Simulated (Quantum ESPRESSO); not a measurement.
Records of electronic-structure calculations.

### Optical response of CsI

Symmetry: Pm-3m, No. 221, cubic system. The conventional cell has a = 4.567 Å, b = 4.567 Å, c = 4.567 Å, α = 90.00°, β = 90.00°, γ = 90.00°. Cs has 8 I at 3.95 Å nearest. Nearest to I lie 8 Cs at 3.95 Å. Farther neighbours and most contacts between anions are not listed.

```xyz
2
Lattice="4.5667 0.0000 0.0000 0.0000 4.5667 0.0000 0.0000 0.0000 4.5667" Properties=species:S:1:pos:R:3 pbc="T T T"
Cs    0.0000    0.0000    0.0000
I     2.2833    2.2833    2.2833
```

| Item | Value |
| --- | --- |
| method | DFT, PBE, plane waves with norm-conserving potentials (PseudoDojo), scalar-relativistic, independent-particle optical response without local fields and without the non-local commutator (and 2 further levels or steps) |
| program | Quantum ESPRESSO 7.5 |
| settings of one run | response mesh 8×8×8, line width 0.2 eV, cutoff 70 Ry |
| cost | 4 runs, 8.9 min in all on 4 MPI ranks of Arm Neoverse V2, shared host (the runs of this entry) |
| notes | Excitons and phonon-assisted transitions are missing, and so are local fields; PBE gaps are as a rule too small, which pulls the onset down and ε∞ up. Spin-orbit coupling is left out although heavy atoms are present. epsilon.x leaves out the commutator of the non-local potential, so its intensities are off, as a rule too high. |
| electronic dielectric constant ε∞, mean over x, y and z (by symmetry where fewer were run) (independent particles) | 3.28 |
| main peak of Im epsilon, first axis | 5.94 eV |
| centre of weight of the strongest loss peak in the window, first axis | 19.1 eV |

At this level (PBE, independent particles) CsI has ε∞ = 3.28 and n = 1.82 at 1550 nm, and Im ε peaks at 5.9 eV. Distinct maxima of Im ε, read by a parabola through the highest points, lie at 5.63 eV (6.1), 5.94 eV (6.4), 6.48 eV (4.8) and 7.43 eV (5.9).

[Machine, clock, banner and «Message from routine» lines are left out of the logs.]

[Logs are printed without paths, hosts, clocks, repeated set-up lines and the standing remarks that a program may print on its own settings, such as how far it seeks lower states.]

[Hosts, paths, dates, database ids (printed as entryN), source tags and the programs' standing remarks are cut or masked in the printed files.]
